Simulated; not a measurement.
**Li9S3N (Pm-3m): V_N, q = 0**

Aim: the structure, spin and electronic states of V_N in Li9S3N (Pm-3m) with charge 0. The model is a cell of 104 host atoms with 1 N taken out.

Calculated with an electronic-structure code; plane-wave PAW DFT, PBEsol and LDA; relaxation and single points of a defect supercell.

### Step 1. Starting point

The cell holds 103 atoms: 72 Li, 24 S and 7 N. Its edges and angles: a = 10.909 Å, b = 10.909 Å, c = 10.909 Å, α = 90.0°, β = 90.0°, γ = 90.0°. It derives from Li9S3N (space group Pm-3m). Nearest the centre at fractional (0.500, 0.500, 0.500): Li60 at 2.05 Å, Li3 at 2.05 Å, Li19 at 2.05 Å, Li44 at 2.05 Å, Li93 at 2.05 Å, Li87 at 2.05 Å, Li27 at 2.05 Å, Li69 at 2.05 Å.

Known beforehand: the electronic dielectric constant, 4.54, and the static one, 11.18, from a response run on this crystal (DFPT, PBEsol) at that run's own cell.

The cell's shortest repeat is 10.9 Å.

Spin is on, and the cell's moment is fixed at 1 μB.

### Step 2. Relaxing the atoms, PBEsol

Each atom starts 0.05 Å or so off its site in a random direction: a symmetric start keeps its symmetry, and would miss off-centre moves and Jahn–Teller distortions. Forces are taken at one point at (¼, ¼, ¼). The electron count is odd, so at least one spin is unpaired; this run locks the moment at 1 μB.

q0_M1.relax/input.yaml reads:

```yaml
crystal:
  lattice:
    - [10.90945604, 0.0, 0.0]
    - [0.0, 10.90945604, 0.0]
    - [0.0, 0.0, 10.90945604]
  atoms:
    - { symbol: Li, position: [0.39151863, 0.10848137, 0.39151863] }
    - { symbol: Li, position: [0.10848137, 0.10848137, 0.10848137] }
    - { symbol: Li, position: [0.39151863, 0.39151863, 0.39151863] }
    - { symbol: Li, position: [0.10848137, 0.39151863, 0.10848137] }
    - { symbol: Li, position: [0.39151863, 0.10848137, 0.10848137] }
    - { symbol: Li, position: [0.39151863, 0.39151863, 0.10848137] }
    - { symbol: Li, position: [0.25, 0.25, 0.25] }
    - { symbol: Li, position: [0.10848137, 0.39151863, 0.39151863] }
    - { symbol: Li, position: [0.10848137, 0.10848137, 0.39151863] }
    - { symbol: S, position: [0.25, 0.25, 0.0] }
    - { symbol: S, position: [0.0, 0.25, 0.25] }
    - { symbol: S, position: [0.25, 0.0, 0.25] }
    - { symbol: "N", position: [0.0, 0.0, 0.0] }
    - { symbol: Li, position: [0.39151863, 0.10848137, 0.89151863] }
    - { symbol: Li, position: [0.10848137, 0.10848137, 0.60848137] }
    - { symbol: Li, position: [0.39151863, 0.39151863, 0.89151863] }
    - { symbol: Li, position: [0.10848137, 0.39151863, 0.60848137] }
    - { symbol: Li, position: [0.39151863, 0.10848137, 0.60848137] }
    - { symbol: Li, position: [0.39151863, 0.39151863, 0.60848137] }
    - { symbol: Li, position: [0.25, 0.25, 0.75] }
    - { symbol: Li, position: [0.10848137, 0.39151863, 0.89151863] }
    - { symbol: Li, position: [0.10848137, 0.10848137, 0.89151863] }
    - { symbol: S, position: [0.25, 0.25, 0.5] }
    - { symbol: S, position: [0.0, 0.25, 0.75] }
    - { symbol: S, position: [0.25, 0.0, 0.75] }
    - { symbol: "N", position: [0.0, 0.0, 0.5] }
    - { symbol: Li, position: [0.39151863, 0.60848137, 0.39151863] }
    - { symbol: Li, position: [0.10848137, 0.60848137, 0.10848137] }
    - { symbol: Li, position: [0.39151863, 0.89151863, 0.39151863] }
    - { symbol: Li, position: [0.10848137, 0.89151863, 0.10848137] }
    - { symbol: Li, position: [0.39151863, 0.60848137, 0.10848137] }
    - { symbol: Li, position: [0.39151863, 0.89151863, 0.10848137] }
    - { symbol: Li, position: [0.25, 0.75, 0.25] }
    - { symbol: Li, position: [0.10848137, 0.89151863, 0.39151863] }
    - { symbol: Li, position: [0.10848137, 0.60848137, 0.39151863] }
    - { symbol: S, position: [0.25, 0.75, 0.0] }
    - { symbol: S, position: [0.0, 0.75, 0.25] }
    - { symbol: S, position: [0.25, 0.5, 0.25] }
    - { symbol: "N", position: [0.0, 0.5, 0.0] }
    - { symbol: Li, position: [0.39151863, 0.60848137, 0.89151863] }
    - { symbol: Li, position: [0.10848137, 0.60848137, 0.60848137] }
    - { symbol: Li, position: [0.39151863, 0.89151863, 0.89151863] }
    - { symbol: Li, position: [0.10848137, 0.89151863, 0.60848137] }
    - { symbol: Li, position: [0.39151863, 0.60848137, 0.60848137] }
    - { symbol: Li, position: [0.39151863, 0.89151863, 0.60848137] }
    - { symbol: Li, position: [0.25, 0.75, 0.75] }
    - { symbol: Li, position: [0.10848137, 0.89151863, 0.89151863] }
    - { symbol: Li, position: [0.10848137, 0.60848137, 0.89151863] }
    - { symbol: S, position: [0.25, 0.75, 0.5] }
    - { symbol: S, position: [0.0, 0.75, 0.75] }
    - { symbol: S, position: [0.25, 0.5, 0.75] }
    - { symbol: "N", position: [0.0, 0.5, 0.5] }
    - { symbol: Li, position: [0.89151863, 0.10848137, 0.39151863] }
    - { symbol: Li, position: [0.60848137, 0.10848137, 0.10848137] }
    - { symbol: Li, position: [0.89151863, 0.39151863, 0.39151863] }
    - { symbol: Li, position: [0.60848137, 0.39151863, 0.10848137] }
    - { symbol: Li, position: [0.89151863, 0.10848137, 0.10848137] }
    - { symbol: Li, position: [0.89151863, 0.39151863, 0.10848137] }
    - { symbol: Li, position: [0.75, 0.25, 0.25] }
    - { symbol: Li, position: [0.60848137, 0.39151863, 0.39151863] }
    - { symbol: Li, position: [0.60848137, 0.10848137, 0.39151863] }
    - { symbol: S, position: [0.75, 0.25, 0.0] }
    - { symbol: S, position: [0.5, 0.25, 0.25] }
    - { symbol: S, position: [0.75, 0.0, 0.25] }
    - { symbol: "N", position: [0.5, 0.0, 0.0] }
    - { symbol: Li, position: [0.89151863, 0.10848137, 0.89151863] }
    - { symbol: Li, position: [0.60848137, 0.10848137, 0.60848137] }
    - { symbol: Li, position: [0.89151863, 0.39151863, 0.89151863] }
    - { symbol: Li, position: [0.60848137, 0.39151863, 0.60848137] }
    - { symbol: Li, position: [0.89151863, 0.10848137, 0.60848137] }
    - { symbol: Li, position: [0.89151863, 0.39151863, 0.60848137] }
    - { symbol: Li, position: [0.75, 0.25, 0.75] }
    - { symbol: Li, position: [0.60848137, 0.39151863, 0.89151863] }
    - { symbol: Li, position: [0.60848137, 0.10848137, 0.89151863] }
    - { symbol: S, position: [0.75, 0.25, 0.5] }
    - { symbol: S, position: [0.5, 0.25, 0.75] }
    - { symbol: S, position: [0.75, 0.0, 0.75] }
    - { symbol: "N", position: [0.5, 0.0, 0.5] }
    - { symbol: Li, position: [0.89151863, 0.60848137, 0.39151863] }
    - { symbol: Li, position: [0.60848137, 0.60848137, 0.10848137] }
    - { symbol: Li, position: [0.89151863, 0.89151863, 0.39151863] }
    - { symbol: Li, position: [0.60848137, 0.89151863, 0.10848137] }
    - { symbol: Li, position: [0.89151863, 0.60848137, 0.10848137] }
    - { symbol: Li, position: [0.89151863, 0.89151863, 0.10848137] }
    - { symbol: Li, position: [0.75, 0.75, 0.25] }
    - { symbol: Li, position: [0.60848137, 0.89151863, 0.39151863] }
    - { symbol: Li, position: [0.60848137, 0.60848137, 0.39151863] }
    - { symbol: S, position: [0.75, 0.75, 0.0] }
    - { symbol: S, position: [0.5, 0.75, 0.25] }
    - { symbol: S, position: [0.75, 0.5, 0.25] }
    - { symbol: "N", position: [0.5, 0.5, 0.0] }
    - { symbol: Li, position: [0.89151863, 0.60848137, 0.89151863] }
    - { symbol: Li, position: [0.60848137, 0.60848137, 0.60848137] }
    - { symbol: Li, position: [0.89151863, 0.89151863, 0.89151863] }
    - { symbol: Li, position: [0.60848137, 0.89151863, 0.60848137] }
    - { symbol: Li, position: [0.89151863, 0.60848137, 0.60848137] }
    - { symbol: Li, position: [0.89151863, 0.89151863, 0.60848137] }
    - { symbol: Li, position: [0.75, 0.75, 0.75] }
    - { symbol: Li, position: [0.60848137, 0.89151863, 0.89151863] }
    - { symbol: Li, position: [0.60848137, 0.60848137, 0.89151863] }
    - { symbol: S, position: [0.75, 0.75, 0.5] }
    - { symbol: S, position: [0.5, 0.75, 0.75] }
    - { symbol: S, position: [0.75, 0.5, 0.75] }
  host:
    repeats: [2, 2, 2]
    atoms:
      - { symbol: Li, position: [0.78303726, 0.21696274, 0.78303726] }
      - { symbol: Li, position: [0.21696274, 0.21696274, 0.21696274] }
      # ... 11 more atoms of the perfect host
basis:
  ecutwfc: 420
  xc_grid: 2
hamiltonian:
  xc: pbesol
kpoints:
  mp_grid: { grid: [1, 1, 1], shift: [0.25, 0.25, 0.25] }
magnetization:
  spin_polarized: true
  initial_magnetization: 1
  spin_locking: { lock_magnetization: hard }
scf:
  occupations: { method: fixed }
  max_iter: 100
output:
  forces: true
  charged_corrections:
    epsilon: 4.54
    static_epsilon: 11.18
    defect_position: [0.5, 0.5, 0.5]
relax:
  f_tol: 0.02
  max_steps: 80
  random_displacement: { amplitude: 0.05, seed: 5071 }
checkpoint:
  write: "../q0_M1.relax.run"
  compress: false
  write_wavefunctions: true
  write_every: 100000
```

On the command line:

```sh
> dft run input.yaml --threads 4 --pin off --max-ram 7536MiB --backend cpu --events-out ev --progress --plain --runs-dir out
```

Numbers of over 12 decimals in the logs are rounded to 6 here.

The log of the run:

```text
[... repeated set-up lines and file paths are left out, and long positions are rounded to six places ...]
Engine: dft, x86_64-unknown-linux-gnu
Pseudopotentials: kind: paw
Pseudopotential: Li, paw, valence charge 3, recommended cutoff 420 eV (normal), Li.paw
Pseudopotential: S, paw, valence charge 6, recommended cutoff 420 eV (normal), S.paw
Pseudopotential: N, paw, valence charge 5, recommended cutoff 420 eV (normal), N.paw
Functional definition: PBEsol
  exchange = pbesol_x
  correlation = pbesol_c
Crystal: 103 atoms, lattice volume = 1298.402 Å³
Basis set: ecut = 420 eV, 25413 PW (Γ), exchange–correlation on 150×150×150 points (8 copies of the dense FFT grid, shifted against one another)
Bands: 301, of which v1, the nominal top of the filled ones, is band 198 counted from 1 (197 counted from 0)
Symmetry: 1 space group operations
k-points: 1
Non-local potential: Li, projectors of the file, l = 0: 3, l = 1: 2, l = 2: 1
Non-local potential: S, projectors of the file, l = 0: 2, l = 1: 2, l = 2: 2
Non-local potential: N, projectors of the file, l = 0: 2, l = 1: 2, l = 2: 1
PAW form: soft (Blöchl's): semilocal exchange-correlation on the pseudo side does not see the compensation charge
PAW frozen core: S, regenerated for the run's functional, and the local potential with it (the file was generated under x = pbe(κ = 0.804, μ = 0.219515), c = pbe(β = 0.066725))
PAW frozen core: N, regenerated for the run's functional, and the local potential with it (the file was generated under x = pbe(κ = 0.804, μ = 0.219515), c = pbe(β = 0.066725))
PAW one-centre angular grid: Li, 110 points (default); XC on 64 Gauss nodes
PAW one-centre angular grid: S, 110 points (default); XC on 64 Gauss nodes
PAW one-centre angular grid: N, 110 points (default); XC on 64 Gauss nodes
Initial density: superposition of atomic densities (chi_scale 0.1, normalization cell, long waves kept (reshape's long-wave potential 0.35 eV rms))
Starting moments: Σ|m| = 1 μB on 103 of 103 sites
Initial wavefunctions: pseudopotential atomic-orbital guess
Functional: x = pbesol(κ = 0.804, μ = 0.123457), c = pbesol(β = 0.046)
SCF iter   1: F=—  HF=-38622.125387 eV  |F-HF|=—  |Δ(HF+E_count)|=         —  Δρ=2.02e-2 (↑1.95e-2 ↓2.02e-2)  dr2=4.81e1  dr2_m=4.30e-2  M=1.000 μB ∫|m|=1.004 μB  β_m=0.30  ethr=3.10e-3  ⟨swp⟩=5.0  Hψ=1866  notcnv=0  defer=198
preconditioner: auto → Resta (q_TF=auto, 2.237 Å⁻¹)  ε∞=3.3  [insulator: Δε(μ)=0.020 eV  Ē_g=10.868 eV  n_scr=250 (ndim 8)  ℏωp=16.3 eV  f_vac=0.000  ε∞_Penn≈3.3]
spin=Collinear: Resta preconditioning applied to the charge; magnetization (m = ρ↑ − ρ↓) channel mixes plain (no charge-response kernel on spin).
SCF iter   2: F=—  HF=-38612.581945 eV  |F-HF|=—  |Δ(HF+E_count)|=    9.54e0  Δρ=1.22e-2 (↑1.16e-2 ↓1.22e-2)  dr2=1.44e1  dr2_m=2.06e-2  M=1.000 μB ∫|m|=1.008 μB  β_m=0.44  ethr=3.10e-3  ⟨swp⟩=2.0  Hψ=878  notcnv=0  defer=198
SCF iter   3: F=—  HF=-38608.992291 eV  |F-HF|=—  |Δ(HF+E_count)|=    3.59e0  Δρ=5.97e-3 (↑5.64e-3 ↓5.97e-3)  dr2=2.63e0  dr2_m=3.48e-3  M=1.000 μB ∫|m|=1.039 μB  β_m=0.60  ethr=3.10e-3  ⟨swp⟩=3.5  Hψ=599  notcnv=0  defer=202
SCF iter   4: F=—  HF=-38608.298551 eV  |F-HF|=—  |Δ(HF+E_count)|=   6.94e-1  Δρ=1.38e-3 (↑1.38e-3 ↓1.31e-3)  dr2=1.74e-1  dr2_m=4.30e-4  M=1.000 μB ∫|m|=1.112 μB  β_m=0.62  ethr=6.66e-4  ⟨swp⟩=2.0  Hψ=671  notcnv=0  defer=200
SCF iter   5: F=—  HF=-38608.288422 eV  |F-HF|=—  |Δ(HF+E_count)|=   1.01e-2  Δρ=5.53e-4 (↑5.49e-4 ↓5.53e-4)  dr2=1.37e-2  dr2_m=1.25e-4  M=1.000 μB ∫|m|=1.135 μB  β_m=0.76  ethr=4.40e-5  ⟨swp⟩=3.0  Hψ=606  notcnv=0  defer=203
SCF iter   6: F=—  HF=-38608.293995 eV  |F-HF|=—  |Δ(HF+E_count)|=   5.57e-3  Δρ=2.48e-4 (↑2.48e-4 ↓2.33e-4)  dr2=3.70e-3  dr2_m=2.60e-5  M=1.000 μB ∫|m|=1.148 μB  β_m=0.75  ethr=3.48e-6  ⟨swp⟩=2.0  Hψ=608  notcnv=0  defer=203
SCF iter   7: F=—  HF=-38608.293314 eV  |F-HF|=—  |Δ(HF+E_count)|=   6.81e-4  Δρ=1.63e-4 (↑1.63e-4 ↓1.51e-4)  dr2=1.63e-3  dr2_m=1.19e-5  M=1.000 μB ∫|m|=1.151 μB  β_m=0.65  ethr=9.37e-7  ⟨swp⟩=2.0  Hψ=802  notcnv=0  defer=203
SCF iter   8: F=—  HF=-38608.293161 eV  |F-HF|=—  |Δ(HF+E_count)|=   1.53e-4  Δρ=5.18e-5 (↑5.18e-5 ↓3.02e-5)  dr2=1.48e-4  dr2_m=6.11e-6  M=1.000 μB ∫|m|=1.154 μB  β_m=0.83  ethr=4.12e-7  ⟨swp⟩=2.0  Hψ=604  notcnv=0  defer=203
SCF iter   9: F=—  HF=-38608.293187 eV  |F-HF|=—  |Δ(HF+E_count)|=   2.58e-5  Δρ=2.17e-5 (↑2.17e-5 ↓8.51e-6)  dr2=2.62e-5  dr2_m=1.19e-6  M=1.000 μB ∫|m|=1.156 μB  β_m=0.91  ethr=3.75e-8  ⟨swp⟩=2.5  Hψ=694  notcnv=0  defer=203
SCF iter  10: F=—  HF=-38608.293191 eV  |F-HF|=—  |Δ(HF+E_count)|=   3.54e-6  Δρ=1.38e-5 (↑1.38e-5 ↓1.21e-5)  dr2=1.24e-5  dr2_m=1.29e-7  M=1.000 μB ∫|m|=1.157 μB  β_m=0.81  ethr=2.53e-9  ⟨swp⟩=4.0  Hψ=1388  notcnv=0
SCF iter  11: F=-38608.293187 eV  HF=-38608.293190 eV  |F-HF|=2.44e-6  |Δ(HF+E_count)|=   1.26e-6  Δρ=7.53e-6 (↑7.53e-6 ↓6.91e-6)  dr2=3.52e-6  dr2_m=2.14e-8  M=1.000 μB ∫|m|=1.157 μB  ethr=2.53e-9  ⟨swp⟩=3.5  Hψ=1203  notcnv=0
SCF 1 converged in 11 iterations: F = -38608.293187 eV  dr2 = 3.52e-6
  greatest PAW one-centre occupation: 1.000 electrons in one spin orbital (limit 2), on the Li atom at site 55 (counted from 0), in its partial waves of l = 0
relax step   1: F+E_penalty+E_count = -38608.29318707 eV  Δ(F+E_penalty+E_count) = +0.000e0 eV  max|allowed force component| = 9.646e-1 eV/Å  Δτ_max = 0.0000 Å  (11 SCF iters, dr2 threshold 1.00e-5 eV, accepted)
[... the SCF cycles and remarks between the steps are left out from here to the last step ...]
relax step   2: F+E_penalty+E_count = -38609.48960719 eV  Δ(F+E_penalty+E_count) = -1.196e0 eV  max|allowed force component| = 2.531e-1 eV/Å  Δτ_max = 0.1977 Å  (6 SCF iters, dr2 threshold 5.82e-5 eV, accepted)
relax step   3: F+E_penalty+E_count = -38609.70733483 eV  Δ(F+E_penalty+E_count) = -2.177e-1 eV  max|allowed force component| = 1.123e-1 eV/Å  Δτ_max = 0.1320 Å  (8 SCF iters, dr2 threshold 4.00e-6 eV, accepted)
relax step   4: F+E_penalty+E_count = -38609.71403576 eV  Δ(F+E_penalty+E_count) = -6.701e-3 eV  max|allowed force component| = 6.218e-2 eV/Å  Δτ_max = 0.0584 Å  (10 SCF iters, dr2 threshold 8.68e-7 eV, accepted)
relax step   5: F+E_penalty+E_count = -38609.72973271 eV  Δ(F+E_penalty+E_count) = -1.570e-2 eV  max|allowed force component| = 7.333e-3 eV/Å  Δτ_max = 0.0186 Å  (7 SCF iters, dr2 threshold 7.61e-7 eV, accepted)
relax step   6: F+E_penalty+E_count = -38609.72973277 eV  Δ(F+E_penalty+E_count) = -6.274e-8 eV  max|allowed force component| = 7.329e-3 eV/Å  Δτ_max = 0.0000 Å  (3 SCF iters, accepted)
SCF iter   1: F=—  HF=-38609.730883 eV  |F-HF|=—  |Δ(HF+E_count)|=         —  Δρ=4.70e-5 (↑4.70e-5 ↓4.68e-5)  dr2=1.82e-4  dr2_m=1.18e-6  M=1.000 μB ∫|m|=1.180 μB  β_m=0.30  ethr=6.61e-7  ⟨swp⟩=4.0  Hψ=943  notcnv=0  defer=203
SCF iter   2: F=—  HF=-38609.730870 eV  |F-HF|=—  |Δ(HF+E_count)|=   1.33e-5  Δρ=3.14e-5 (↑3.14e-5 ↓3.14e-5)  dr2=7.43e-5  dr2_m=5.83e-7  M=1.000 μB ∫|m|=1.180 μB  β_m=0.54  ethr=4.60e-8  ⟨swp⟩=1.0  Hψ=618  notcnv=0  defer=196
SCF iter   3: F=—  HF=-38609.729972 eV  |F-HF|=—  |Δ(HF+E_count)|=   8.98e-4  Δρ=1.12e-5 (↑1.07e-5 ↓1.12e-5)  dr2=8.66e-6  dr2_m=4.25e-8  M=1.000 μB ∫|m|=1.180 μB  β_m=0.52  ethr=1.88e-8  ⟨swp⟩=2.0  Hψ=595  notcnv=0  defer=196
SCF iter   4: F=—  HF=-38609.729970 eV  |F-HF|=—  |Δ(HF+E_count)|=   1.43e-6  Δρ=3.29e-6 (↑3.29e-6 ↓2.89e-6)  dr2=7.66e-7  dr2_m=7.74e-9  M=1.000 μB ∫|m|=1.180 μB  β_m=0.64  ethr=2.19e-9  ⟨swp⟩=2.0  Hψ=609  notcnv=0  defer=196
iter 5 did not close the SCF: its close was put off for a magnetic moment that had not settled (scf_convergence_deferred on its scf_iter line)
SCF iter   5: F=-38609.729970 eV  HF=-38609.729970 eV  |F-HF|=2.62e-10  |Δ(HF+E_count)|=   1.32e-7  Δρ=9.57e-7 (↑7.99e-7 ↓9.57e-7)  dr2=3.75e-8  dr2_m=8.14e-10  M=1.000 μB ∫|m|=1.180 μB  β_m=0.74  ethr=2.53e-11  ⟨swp⟩=2.0  Hψ=1614  notcnv=0
SCF iter   6: F=-38609.729970 eV  HF=-38609.729970 eV  |F-HF|=4.33e-9  |Δ(HF+E_count)|=   8.35e-9  Δρ=4.02e-7 (↑4.02e-7 ↓3.96e-7)  dr2=8.71e-9  dr2_m=9.43e-11  M=1.000 μB ∫|m|=1.179 μB  ethr=9.50e-12  ⟨swp⟩=1.0  Hψ=1218  notcnv=0
SCF 7 converged in 6 iterations: F = -38609.729970 eV  dr2 = 8.71e-9
relax step   7: F+E_penalty+E_count = -38609.72996998 eV  Δ(F+E_penalty+E_count) = -2.372e-4 eV  max|allowed force component| = 2.926e-3 eV/Å  Δτ_max = 0.0025 Å  (6 SCF iters, accepted)
NSCF: frozen V_eff on 1 k-points
the band table was solved once a step of the walk had ended and its energy, with any forces and stress, was formed, with the checks that follow a solve (2958 applications of the Hamiltonian). They found nothing against the state; [...]
SCF converged after 6 iterations
Stability checked in part: among states of this total moment the steps that led to this state did not find it unstable. No probe was made; neither looks for a lower state of another moment (fixed_total_moment; see scf.lower_state_search)
Magnetization: 1.0000 μB (198.0000 up, 197.0000 down)
Absolute magnetization: 1.1788 μB (∫|ρ↑−ρ↓|, with the PAW one-centre terms)
Spin contamination: 0.0027 ħ² per cell (⟨S²⟩ above its minimum at these occupations)
Per-site moments (μB) at R_I (Å): [(0.00238247, 0.844497), (0.00158754, 0.839406), (0.00588599, 0.993388), [... 100 left out ...]
Free energy (F): -38609.729970 eV
Harris-Foulkes:  -38609.729970 eV  (|F-HF|=4.33e-9)
Internal energy: -38609.729970 eV  (E = F + TS)
E sigma→0 (E₀):  -38609.729970 eV
Fermi energy:    6.411270 (↑ 6.411270, ↓ 4.396692) eV
--- Per-component energies (eV) ---
  E_band       = -5965.269048
  E_kinetic    = 5129.070641
  E_local      = -12786.839072  (includes V_loc(G=0)·N_el)
  E_nonlocal   = -1379.931303
  E_hartree    = 3929.380314
  E_xc         = -3541.296524
  E_vxc        = -3692.124004  (∫ρ·V_xc dr)
  E_paw        = -16289.131129  (= ΣΔE_a)
  E_vpaw       = -1094.209343  (= ΣTr[D̂ρ^β])
  E_aug_tail   = 0.002110  (compensation charges beyond the density's cutoff)
  E_ewald      = -13672.668482
  E_core_change = 1.683475  (= ΣΔE_core)
  E_smearing   = -0.000000  (= −TS)
  E_closure    = -0.000000  (closes the sum)
  Σ components = -38609.729970   (vs F -38609.729970, Δ=0.00e0)
--- Forces (eV/Å), atoms counted from 1 ---
  atom   1  Li    -0.00064074    -0.00058037    -0.00033981
  atom   2  Li    -0.00053889     0.00167525     0.00122930
  atom   3  Li     0.00068152    -0.00052467     0.00146760
  [... 15 atoms left out ...]
  atom  19  Li     0.00023618    -0.00048298     0.00026772
  [... 7 atoms left out ...]
  atom  27  Li     0.00115152     0.00016964     0.00032863
  [... 16 atoms left out ...]
  atom  44  Li     0.00111997    -0.00105818    -0.00110424
  [... 6 atoms left out ...]
  atom  51  S      0.00190623     0.00125624    -0.00036049
  [... 8 atoms left out ...]
  atom  60  Li    -0.00097320     0.00079557     0.00023136
  [... 8 atoms left out ...]
  atom  69  Li    -0.00064360     0.00095884     0.00076296
  [... 17 atoms left out ...]
  atom  87  Li    -0.00082550     0.00064370     0.00011293
  [... 5 atoms left out ...]
  atom  93  Li     0.00063404    -0.00095940    -0.00008401
  [... 9 atoms left out ...]
  atom 103  S     -0.00104759     0.00058598    -0.00139284
  max |Σ_I F_I| component: 2.19e-6 eV/Å
--- Band table (eV) ---
  k-point 0 ↑: bands = ["-41.6265", "-41.6259", "-41.6237", "-41.6232", [... 293 left out ...] "11.6077", "11.6379", "11.7627", "11.7705"]
  k-point 0 ↓: bands = ["-41.6264", "-41.6258", "-41.6236", "-41.6232", [... 293 left out ...] "11.6648", "11.6781", "11.7851", "11.7912"]
--- Relaxed structure (7 steps of the walk, 7 accepted, 0 SCFs on fresh bases) ---
  F+E_penalty+E_count = -38609.72996998 eV   max|allowed force component| = 2.926e-3 eV/Å
  atoms:
    - { symbol: Li, position: [0.392738, 0.109920, 0.392199] }
    - { symbol: Li, position: [0.107859, 0.108760, 0.107114] }
    - { symbol: Li, position: [0.382751, 0.380806, 0.382225] }
    [... 15 atoms left out ...]
    - { symbol: Li, position: [0.382662, 0.379333, 0.619371] }
    [... 7 atoms left out ...]
    - { symbol: Li, position: [0.380567, 0.623115, 0.380261] }
    [... 16 atoms left out ...]
    - { symbol: Li, position: [0.380692, 0.621583, 0.617875] }
    [... 6 atoms left out ...]
    - { symbol: S, position: [0.250191, 0.500286, 0.750106] }
    [... 8 atoms left out ...]
    - { symbol: Li, position: [0.619976, 0.379071, 0.382131] }
    [... 8 atoms left out ...]
    - { symbol: Li, position: [0.620293, 0.377494, 0.619716] }
    [... 17 atoms left out ...]
    - { symbol: Li, position: [0.618211, 0.621298, 0.380374] }
    [... 5 atoms left out ...]
    - { symbol: Li, position: [0.617934, 0.619865, 0.617530] }
    [... 9 atoms left out ...]
    - { symbol: S, position: [0.750581, 0.500127, 0.750147] }
```

It took 1.9 min on 4 threads of Intel Xeon 6975P-C (Granite Rapids), shared host; peak memory 4.1 GiB.

[end of part 1 of 2]

[Logs are printed without paths, hosts, clocks, repeated set-up lines and the standing remarks that a program may print on its own settings, such as how far it seeks lower states.]

[Hosts, paths, dates, database ids (printed as entryN), source tags and the programs' standing remarks are cut or masked in the printed files.]

[A defect's name tells the site on which it was built; relaxed atoms can leave that site.]

[For some hosts the program warned that the k-mesh of the response run may be too coarse for force constants and the static dielectric constant; such warnings are not shown here.]
